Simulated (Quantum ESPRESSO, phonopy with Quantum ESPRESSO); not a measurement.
# Grüneisen parameters and expansion of AlAs (F-43m), part 6 of 8

Aim: how the vibrations of AlAs shift with volume, and the expansion that follows.

Measurements to reproduce:
- heat capacity C_P per formula unit 45.8 J/mol/K and bulk modulus 77 GPa near room temperature (given in “High-Throughput Prediction of Finite-Temperature Properties using the Quasi-Harmonic Approximation”, 2016, arXiv:1603.06924)

Quantum ESPRESSO 7.5; DFT LDA, scalar-relativistic, plane waves, PseudoDojo norm-conserving pseudopotentials.

So far. Step 5 (Born charges and dielectric tensor): The Born charges sum to zero within 0.085 e; the rest is removed before use. Acoustic frequencies in this log differ from zero by the error of the sum rule, which ph.x does not impose. Step 6 (A displaced supercell): At this level the gap is 1.31 eV on the k-mesh of the self-consistent run, which can miss the band edges.

## Step 8: Lattice dynamics at this volume, V/V0 1

This step: DFT LDA, scalar-relativistic, plane waves, PseudoDojo norm-conserving pseudopotentials (phonopy with Quantum ESPRESSO 4.10.0 / 7.5).

Elapsed: 5.5 min, on 8 threads of Arm Neoverse V1, shared host.

Numbers from this step:

```yaml
point_group: -43m
highest_frequency: 394.1 cm⁻¹
debye_temperature_from_the_second_moment: 499 K
lowest_frequency_on_the_path: 0 cm⁻¹
zero_point_energy: 0.08867 eV/cell
gamma_frequencies: 0, 0, 0, 359.5, 359.5, 359.5 cm⁻¹ (negative: imaginary)
```

Phonopy, LO-TO term from ph.x's tensors. Phonon branches along the path, in cm⁻¹:

| point | branch 1 | branch 2 | branch 3 | branch 4 | branch 5 | branch 6 |
| --- | --- | --- | --- | --- | --- | --- |
| Γ | 0 | 0 | 0 | 360 | 360 | 394 |
| halfway | 66 | 66 | 150 | 347 | 347 | 393 |
| X | 95 | 95 | 213 | 333 | 333 | 390 |
| halfway | 94 | 112 | 210 | 334 | 334 | 386 |
| U | 89 | 139 | 203 | 336 | 338 | 376 |
| jump to K | 89 | 139 | 203 | 336 | 338 | 376 |
| halfway | 56 | 96 | 152 | 352 | 354 | 378 |
| Γ | 0 | 0 | 0 | 360 | 360 | 394 |
| halfway | 49 | 49 | 143 | 354 | 354 | 384 |
| L | 70 | 70 | 210 | 349 | 349 | 369 |
| halfway | 84 | 124 | 202 | 342 | 348 | 368 |
| W | 116 | 132 | 201 | 334 | 343 | 370 |
| halfway | 105 | 114 | 208 | 334 | 336 | 382 |
| X | 95 | 95 | 213 | 333 | 333 | 390 |

The phonon branches as a text plot (rows in cm⁻¹):

```
    386 |*****************      ***************              ****
    369 |                 ******               **************
    353 |*******            ****************************
    337 |       ************                          ***********
    320 |
    304 |
    287 |
    271 |
    255 |
    238 |
    222 |
    205 |          *********                    *****************
    189 |         *         **                 *
    172 |       **            **             **
    156 |     **                *
    140 |                *****              *          ****
    123 |    *          *     ** **                   *   ***
    107 |             **                   *         *  **  ****
     90 |         **********    *  **               * **       **
     74 |  ** ****          **** **      **     ******
     57 |    *                  *            ***
     41 | ***                    *****  *  **
     25 | *                        ***   **
      8 |*                           ****
         Γ           X  U|K            Γ         L        W     X
```

Harmonic. Thermo, by row:

| T (K) | F_vib (meV/atom) | S (J/mol-atom/K) | C_V (J/mol-atom/K) |
| --- | --- | --- | --- |
| 0 | 44.34 | 0 | 0 |
| 50 | 43.84 | 3.064 | 5.633 |
| 100 | 40.75 | 8.867 | 11.58 |
| 150 | 34.69 | 14.48 | 16.13 |
| 200 | 25.84 | 19.55 | 19.03 |
| 250 | 14.53 | 24 | 20.79 |
| 300 | 1.06 | 27.9 | 21.91 |
| 350 | -14.31 | 31.34 | 22.64 |
| 400 | -31.36 | 34.39 | 23.14 |
| 450 | -49.9 | 37.14 | 23.5 |
| 500 | -69.81 | 39.63 | 23.76 |
| 550 | -90.94 | 41.91 | 23.95 |
| 600 | -113.2 | 44 | 24.11 |
| 650 | -136.5 | 45.93 | 24.23 |
| 700 | -160.8 | 47.73 | 24.32 |
| 750 | -186 | 49.41 | 24.4 |
| 800 | -212 | 50.99 | 24.46 |
| 850 | -238.8 | 52.47 | 24.52 |
| 900 | -266.4 | 53.88 | 24.56 |
| 950 | -294.6 | 55.2 | 24.6 |
| 1000 | -323.6 | 56.47 | 24.63 |

Phonopy on the run's constants, 17x17x17 mesh, Gaussian sigma 3.0 cm⁻¹. Table of modes by wavenumber; read off at these points; values in 1/cm⁻¹/cell:

| wavenumber (cm⁻¹) | Al | As |
| --- | --- | --- |
| -10.0 | 0 | 0 |
| 0.0 | 2.0e-5 | 5.7e-5 |
| 10.0 | 8.9e-5 | 2.5e-4 |
| 20.0 | 2.0e-4 | 5.7e-4 |
| 30.0 | 6.8e-4 | 0.00190 |
| 40.0 | 0.00147 | 0.00414 |
| 50.0 | 0.00205 | 0.00584 |
| 60.0 | 0.00360 | 0.0104 |
| 70.0 | 0.00734 | 0.0214 |
| 80.0 | 0.00795 | 0.0232 |
| 86.4 | 0.00873 | 0.0256 |
| 90.0 | 0.00802 | 0.0234 |
| 100.0 | 0.00560 | 0.0170 |
| 110.0 | 0.00412 | 0.0136 |
| 120.0 | 0.00331 | 0.0124 |
| 130.0 | 0.00339 | 0.0141 |
| 140.0 | 0.00247 | 0.0111 |
| 150.0 | 7.4e-4 | 0.00368 |
| 160.0 | 7.1e-4 | 0.00409 |
| 170.0 | 8.4e-4 | 0.00571 |
| 180.0 | 9.5e-4 | 0.00830 |
| 190.0 | 0.00113 | 0.0153 |
| 200.0 | 0.00117 | 0.0403 |
| 210.0 | 1.3e-4 | 0.00880 |
| 220.0 | 0 | 4.1e-5 |
| 230.0 | 0 | 0 |
| 240.0 | 0 | 0 |
| 250.0 | 0 | 0 |
| 260.0 | 0 | 0 |
| 270.0 | 0 | 0 |
| 280.0 | 0 | 0 |
| 290.0 | 0 | 0 |
| 300.0 | 0 | 0 |
| 310.0 | 0 | 0 |
| 320.0 | 2.2e-6 | 0 |
| 330.0 | 0.00740 | 0.00243 |
| 340.0 | 0.0631 | 0.0165 |
| 346.2 | 0.0871 | 0.0226 |
| 350.0 | 0.0761 | 0.0221 |
| 360.0 | 0.00882 | 0.00285 |
| 370.0 | 0.0442 | 0.00600 |
| 380.0 | 0.0281 | 0.00335 |
| 390.0 | 0.0179 | 0.00289 |
| 400.0 | 2.7e-4 | 7.5e-5 |
| 410.0 | 0 | 0 |

No LO-TO term. Modes at Γ, with each element's share of the kinetic energy:

| mode | frequency (cm⁻¹) | symmetry | Al % | As % |
| --- | --- | --- | --- | --- |
| 1 | 0.0 | T2 | 26 | 74 |
| 2 | 0.0 | T2 | 26 | 74 |
| 3 | 0.0 | T2 | 26 | 74 |
| 4 | 359.5 | T2 | 74 | 26 |
| 5 | 359.5 | T2 | 74 | 26 |
| 6 | 359.5 | T2 | 74 | 26 |

Displacements in mode 5 (359.5 cm⁻¹), the largest set to 1:
```
Al1  1.00  0.00  0.00
As2 -0.36  0.00  0.00
```

No mode is imaginary beyond numerical noise along the path.

The time given is that of the 2 pw.x runs on displaced cells behind this step.

## Step 9: Ground state at this cell, V/V0 1.015

A tight ground state at this cell gives the energy of this member; its pressure is the stress at this cutoff, which can carry an offset from the finite basis.

This step: DFT LDA, scalar-relativistic, plane waves, PseudoDojo norm-conserving pseudopotentials (Quantum ESPRESSO 7.5).

System of this step: AlAs. The structure is cubic, space group F-43m (No. 216). Conventional cell: a = 5.651 Å, b = 5.651 Å, c = 5.651 Å, α = 90.00°, β = 90.00°, γ = 90.00°. Nearest to Al lie 4 As at 2.45 Å. Nearest to As lie 4 Al at 2.45 Å. Farther neighbours are not listed.

scf.in reads:

```
&control
   calculation = 'scf'
   prefix = 'x'
   outdir = './tmp'
   pseudo_dir = './pseudo'
   tprnfor = .true.
   tstress = .true.
/
&system
   ibrav = 0
   nat = 2
   ntyp = 2
   ecutwfc = 80.0
   occupations = 'fixed'
   nbnd = 11
/
&electrons
   conv_thr = 1.0d-12
   mixing_beta = 0.7
   electron_maxstep = 100
/
ATOMIC_SPECIES
 Al     26.9815  Al.upf
 As     74.9216  As.upf
CELL_PARAMETERS angstrom
     0.000000000    2.825315021    2.825315021
     2.825315021    0.000000000    2.825315021
     2.825315021    2.825315021    0.000000000
ATOMIC_POSITIONS crystal
 Al     0.000000000   0.000000000   0.000000000
 As     0.250000000   0.250000000   0.250000000
K_POINTS automatic
 8 8 8 0 0 0
```

Launch:

```sh
OMP_NUM_THREADS=1 mpirun -n 8 pw.x -nk 8 -in scf.in > scf.out
```

Log:

```text
[banner, memory and clock lines left out]
Program PWSCF v.7.5

     Message from routine setup:
     using ibrav=0 with symmetry is DISCOURAGED, use correct ibrav instead

     G-vector sticks info

     bravais-lattice index     =            0
     lattice parameter (alat)  =       7.5506  a.u.
     unit-cell volume          =     304.3878 (a.u.)^3
     number of atoms/cell      =            2
     number of atomic types    =            2
     number of electrons       =        18.00
[...]
atom    2 type  2   force =     0.00000000    0.00000000   -0.00000000

     Total force =     0.000000     Total SCF correction =     0.000000

     Computing stress (Cartesian axis) and pressure

          total   stress  (Ry/bohr**3)                   (kbar)     P=      -11.53
  -0.00007841  -0.00000000   0.00000000          -11.53       -0.00        0.00
   0.00000000  -0.00007841  -0.00000000            0.00      -11.53       -0.00
   0.00000000  -0.00000000  -0.00007841            0.00       -0.00      -11.53

     XML data file, charge density, pseudopotentials, collected wavefunctions
[key lines of the parts left out:]
!    total energy              =    -216.74421532 Ry
convergence has been achieved in  10 iterations
```

Run time: 4.7 s. Hardware: 8 MPI ranks.

At this level the gap is 1.34 eV on the k-mesh of the self-consistent run, which can miss the band edges.

## Step 10: Zone-centre response

In a polar crystal the Born charges and ε∞ give the long-range dipole term that a finite supercell misses. They are those of this k-mesh and were not tested on a denser one; where the gap is small they converge slowly, and the LO modes with them.

ph.in reads:

```
phonons
&inputph
   prefix = 'x'
   outdir = './tmp'
   fildyn = 'x.dyn'
   tr2_ph = 1.0d-18
   epsil = .true.
/
0.000000000 0.000000000 0.000000000
```

scf.in is that of step 9.

Launch:

```sh
OMP_NUM_THREADS=1 mpirun -n 8 ph.x -nk 8 -in ph.in > ph.out
```

Log:

```text
[banner, memory and clock lines left out]
Program PHONON v.7.5

     ./tmp/x.save/

     IMPORTANT: XC functional enforced from input :
     Exchange-correlation= PW
                           (   1   4   0   0   0   0   0)
     Any further DFT definition will be discarded
     Please, verify this is what you really want

     G-vector sticks info

     Reading collected, re-writing distributed wavefunctions in ./tmp/

     Number and degeneracy of irreps per q-point
       N         xq(1)         xq(2)         xq(3)   N irreps
[...]
freq (    1) =      -0.071524 [THz] =      -2.385777 [cm-1]
     freq (    2) =      -0.071524 [THz] =      -2.385777 [cm-1]
     freq (    3) =      -0.071524 [THz] =      -2.385777 [cm-1]
     freq (    4) =      10.586831 [THz] =     353.138684 [cm-1]
     freq (    5) =      10.586831 [THz] =     353.138684 [cm-1]
     freq (    6) =      10.586831 [THz] =     353.138684 [cm-1]
 **************************************************************************

     Mode symmetry, T_d (-43m)  point group:

     freq (   1-   3) =         -2.4  [cm-1]   --> T_2  G_15 P_4   I+R
     freq (   4-   6) =        353.1  [cm-1]   --> T_2  G_15 P_4   I+R
```

Elapsed: 96 s, on 8 MPI ranks; 13 min of CPU time.

The Born charges sum to zero within 0.086 e; the rest is removed before use. Acoustic frequencies in this log differ from zero by the error of the sum rule, which ph.x does not impose.

## Step 11: Forces on a displaced cell

One atom (for the harmonic constants) or a pair of atoms (for the cubic ones) is moved by a few hundredths of an ångström; the forces on all atoms give a column of force constants. The threshold is tight because the forces are small.

System of this step: AlAs. It takes space group Cm (No. 8, monoclinic). Conventional cell: a = 13.841 Å, b = 7.991 Å, c = 7.991 Å, α = 90.00°, β = 125.26°, γ = 90.00°. Nearest to Al lie 4 As at 2.43 to 2.46 Å. Al has 4 As at 2.45 Å nearest. Nearest to Al lie 4 As at 2.45 Å. Nearest to Al lie 4 As at 2.45 Å. Farther neighbours are not listed.

disp-00001.in reads:

```
&control
   calculation = 'scf'
   prefix = 'x'
   outdir = './tmp'
   pseudo_dir = './pseudo'
   tprnfor = .true.
   disk_io = 'none'
/
&system
   ibrav = 0
   nat = 16
   ntyp = 2
   ecutwfc = 80.0
   occupations = 'fixed'
   nbnd = 74
/
&electrons
   conv_thr = 1.0d-11
   mixing_beta = 0.7
   electron_maxstep = 100
/
ATOMIC_SPECIES
 Al     26.9815  Al.upf
 As     74.9216  As.upf
CELL_PARAMETERS angstrom
     0.000000000    5.650630042    5.650630042
     5.650630042    0.000000000    5.650630042
     5.650630042    5.650630042    0.000000000
ATOMIC_POSITIONS crystal
 Al     0.002502754   0.000000000   0.000000000
 Al     0.500000000   0.000000000   0.000000000
 Al     0.000000000   0.500000000   0.000000000
 Al     0.500000000   0.500000000   0.000000000
 Al     0.000000000   0.000000000   0.500000000
 Al     0.500000000   0.000000000   0.500000000
 Al     0.000000000   0.500000000   0.500000000
 Al     0.500000000   0.500000000   0.500000000
 As     0.125000000   0.125000000   0.125000000
 As     0.625000000   0.125000000   0.125000000
 As     0.125000000   0.625000000   0.125000000
 As     0.625000000   0.625000000   0.125000000
 As     0.125000000   0.125000000   0.625000000
 As     0.625000000   0.125000000   0.625000000
 As     0.125000000   0.625000000   0.625000000
 As     0.625000000   0.625000000   0.625000000
K_POINTS automatic
 3 3 3 0 0 0
```

Launch:

```sh
OMP_NUM_THREADS=1 mpirun -n 4 pw.x -nk 4 -in disp-00001.in > disp-00001.out
```

Log:

```text
[banner, memory and clock lines left out]
Program PWSCF v.7.5

     Message from routine setup:
     using ibrav=0 with symmetry is DISCOURAGED, use correct ibrav instead

     G-vector sticks info

     bravais-lattice index     =            0
     lattice parameter (alat)  =      15.1012  a.u.
     unit-cell volume          =    2435.1023 (a.u.)^3
     number of atoms/cell      =           16
     number of atomic types    =            2
     number of electrons       =       144.00
[...]
atom    1 type  1   force =    -0.00019543   -0.00552160   -0.00552160
     atom    2 type  1   force =     0.00000501    0.00075818    0.00075818
     atom    3 type  1   force =     0.00037415   -0.00054565    0.00038516
[...]
atom   15 type  2   force =    -0.00006164    0.00000648    0.00000648
     atom   16 type  2   force =     0.00006033    0.00000662    0.00000662

     Total force =     0.009569     Total SCF correction =     0.000013
     Message from routine punch:
     Nothing written, as per user request (disk_io='none')
[key lines of the parts left out:]
!    total energy              =   -1733.94688519 Ry
convergence has been achieved in  14 iterations
```

It took 6.1 min on 4 MPI ranks; 24 min of CPU time.

## Step 12: Lattice dynamics at this volume, V/V0 1.015

This step: DFT LDA, scalar-relativistic, plane waves, PseudoDojo norm-conserving pseudopotentials (phonopy with Quantum ESPRESSO 4.10.0 / 7.5).

Elapsed: 6.1 min, on 8 threads.

No mode is imaginary beyond numerical noise along the path. The highest zone-centre mode (no LO–TO term) moved by -1.7 % for a volume change of +1.5 %.

The time given is that of the 2 pw.x runs on displaced cells behind this step.

## Step 13: Self-consistent run, V/V0 0.985

A tight ground state at this cell gives the energy of this member; its pressure is the stress at this cutoff, which can carry an offset from the finite basis.

This step: DFT LDA, scalar-relativistic, plane waves, PseudoDojo norm-conserving pseudopotentials (Quantum ESPRESSO 7.5).

System of this step: AlAs. It takes space group F-43m (No. 216, cubic). The conventional cell has a = 5.594 Å, b = 5.594 Å, c = 5.594 Å, α = 90.00°, β = 90.00°, γ = 90.00°. Nearest to Al lie 4 As at 2.42 Å. As has 4 Al at 2.42 Å nearest. Farther neighbours are not listed.

scf.in, as its differences from that of step 10:

```diff
@@ -25,5 +25,5 @@
 CELL_PARAMETERS angstrom
-     0.000000000    2.825315021    2.825315021
-     2.825315021    0.000000000    2.825315021
-     2.825315021    2.825315021    0.000000000
+     0.000000000    2.797200569    2.797200569
+     2.797200569    0.000000000    2.797200569
+     2.797200569    2.797200569    0.000000000
 ATOMIC_POSITIONS crystal
```

Launch:

```sh
OMP_NUM_THREADS=1 mpirun -n 8 pw.x -nk 8 -in scf.in > scf.out
```

Log:

```text
[banner, memory and clock lines left out]
Program PWSCF v.7.5

     Message from routine setup:
     using ibrav=0 with symmetry is DISCOURAGED, use correct ibrav instead

     G-vector sticks info

     bravais-lattice index     =            0
     lattice parameter (alat)  =       7.4755  a.u.
     unit-cell volume          =     295.3911 (a.u.)^3
     number of atoms/cell      =            2
     number of atomic types    =            2
     number of electrons       =        18.00
[...]
atom    2 type  2   force =     0.00000000    0.00000000    0.00000000

     Total force =     0.000000     Total SCF correction =     0.000000

     Computing stress (Cartesian axis) and pressure

          total   stress  (Ry/bohr**3)                   (kbar)     P=       11.13
   0.00007565  -0.00000000   0.00000000           11.13       -0.00        0.00
   0.00000000   0.00007565   0.00000000            0.00       11.13        0.00
   0.00000000   0.00000000   0.00007565            0.00        0.00       11.13

     XML data file, charge density, pseudopotentials, collected wavefunctions
[key lines of the parts left out:]
!    total energy              =    -216.74416209 Ry
convergence has been achieved in  10 iterations
```

The job ended after 5 s (8 MPI ranks; 40 s of CPU time).

The run ends at a pressure of 1.11 GPa.

## Step 14: Zone-centre response

In a polar crystal the Born charges and ε∞ give the long-range dipole term that a finite supercell misses. They are those of this k-mesh and were not tested on a denser one; where the gap is small they converge slowly, and the LO modes with them.

ph.in is that of step 10.

scf.in is that of step 13.

Launch:

```sh
OMP_NUM_THREADS=1 mpirun -n 8 ph.x -nk 8 -in ph.in > ph.out
```

Log:

```text
[banner, memory and clock lines left out]
Program PHONON v.7.5

     ./tmp/x.save/

     IMPORTANT: XC functional enforced from input :
     Exchange-correlation= PW
                           (   1   4   0   0   0   0   0)
     Any further DFT definition will be discarded
     Please, verify this is what you really want

     G-vector sticks info

     Reading collected, re-writing distributed wavefunctions in ./tmp/

     Number and degeneracy of irreps per q-point
       N         xq(1)         xq(2)         xq(3)   N irreps
[...]
freq (    1) =       0.050374 [THz] =       1.680310 [cm-1]
     freq (    2) =       0.050374 [THz] =       1.680310 [cm-1]
     freq (    3) =       0.050374 [THz] =       1.680310 [cm-1]
     freq (    4) =      10.960036 [THz] =     365.587433 [cm-1]
     freq (    5) =      10.960036 [THz] =     365.587433 [cm-1]
     freq (    6) =      10.960036 [THz] =     365.587433 [cm-1]
 **************************************************************************

     Mode symmetry, T_d (-43m)  point group:

     freq (   1-   3) =          1.7  [cm-1]   --> T_2  G_15 P_4   I+R
     freq (   4-   6) =        365.6  [cm-1]   --> T_2  G_15 P_4   I+R
```

Elapsed: 98 s, on 8 MPI ranks; 13 min of CPU time.

ε∞:

```
9.84 0.00 0.00
0.00 9.84 0.00
0.00 0.00 9.84
```

The Born charges sum to zero within 0.083 e; the rest is removed before use. Acoustic frequencies in this log differ from zero by the error of the sum rule, which ph.x does not impose.

## Step 15: A displaced supercell

One atom (for the harmonic constants) or a pair of atoms (for the cubic ones) is moved by a few hundredths of an ångström; the forces on all atoms give a column of force constants. The threshold is tight because the forces are small.

System of this step: AlAs. The structure is monoclinic, space group Cm (No. 8). The conventional cell has a = 13.703 Å, b = 7.912 Å, c = 7.912 Å, α = 90.00°, β = 125.26°, γ = 90.00°. Nearest to Al lie 4 As at 2.41 to 2.44 Å. Al has 4 As at 2.42 Å nearest. Nearest to Al lie 4 As at 2.42 Å. Nearest to Al lie 4 As at 2.42 Å. Farther neighbours are not listed.

disp-00001.in, as its differences from that of step 11:

```diff
@@ -25,7 +25,7 @@
 CELL_PARAMETERS angstrom
-     0.000000000    5.650630042    5.650630042
-     5.650630042    0.000000000    5.650630042
-     5.650630042    5.650630042    0.000000000
+     0.000000000    5.594401138    5.594401138
+     5.594401138    0.000000000    5.594401138
+     5.594401138    5.594401138    0.000000000
 ATOMIC_POSITIONS crystal
- Al     0.002502754   0.000000000   0.000000000
+ Al     0.002527909   0.000000000   0.000000000
  Al     0.500000000   0.000000000   0.000000000
```

Launch:

```sh
OMP_NUM_THREADS=1 mpirun -n 4 pw.x -nk 4 -in disp-00001.in > disp-00001.out
```

Log:

```text
[banner, memory and clock lines left out]
Program PWSCF v.7.5

     Message from routine setup:
     using ibrav=0 with symmetry is DISCOURAGED, use correct ibrav instead

     G-vector sticks info

     bravais-lattice index     =            0
     lattice parameter (alat)  =      14.9509  a.u.
     unit-cell volume          =    2363.1289 (a.u.)^3
     number of atoms/cell      =           16
     number of atomic types    =            2
     number of electrons       =       144.00
[...]
atom    1 type  1   force =    -0.00021420   -0.00593327   -0.00593327
     atom    2 type  1   force =     0.00000501    0.00078513    0.00078513
     atom    3 type  1   force =     0.00038668   -0.00054818    0.00039965
[...]
atom   15 type  2   force =    -0.00006006    0.00000644    0.00000644
     atom   16 type  2   force =     0.00006018    0.00000607    0.00000607

     Total force =     0.010346     Total SCF correction =     0.000021
     Message from routine punch:
     Nothing written, as per user request (disk_io='none')
[key lines of the parts left out:]
!    total energy              =   -1733.94636181 Ry
convergence has been achieved in  14 iterations
```

The job ended after 5.5 min (4 MPI ranks; 22 min of CPU time).

[end of part 6 of 8]

[Logs are printed without paths, hosts, clocks, repeated set-up lines and the standing remarks that a program may print on its own settings, such as how far it seeks lower states.]

[Hosts, paths, dates, database ids (printed as entryN), source tags and the programs' standing remarks are cut or masked in the printed files.]

[A step with changed settings may run another functional than the one named; its input shows which.]

[Of the runs on displaced cells, only some may be shown.]
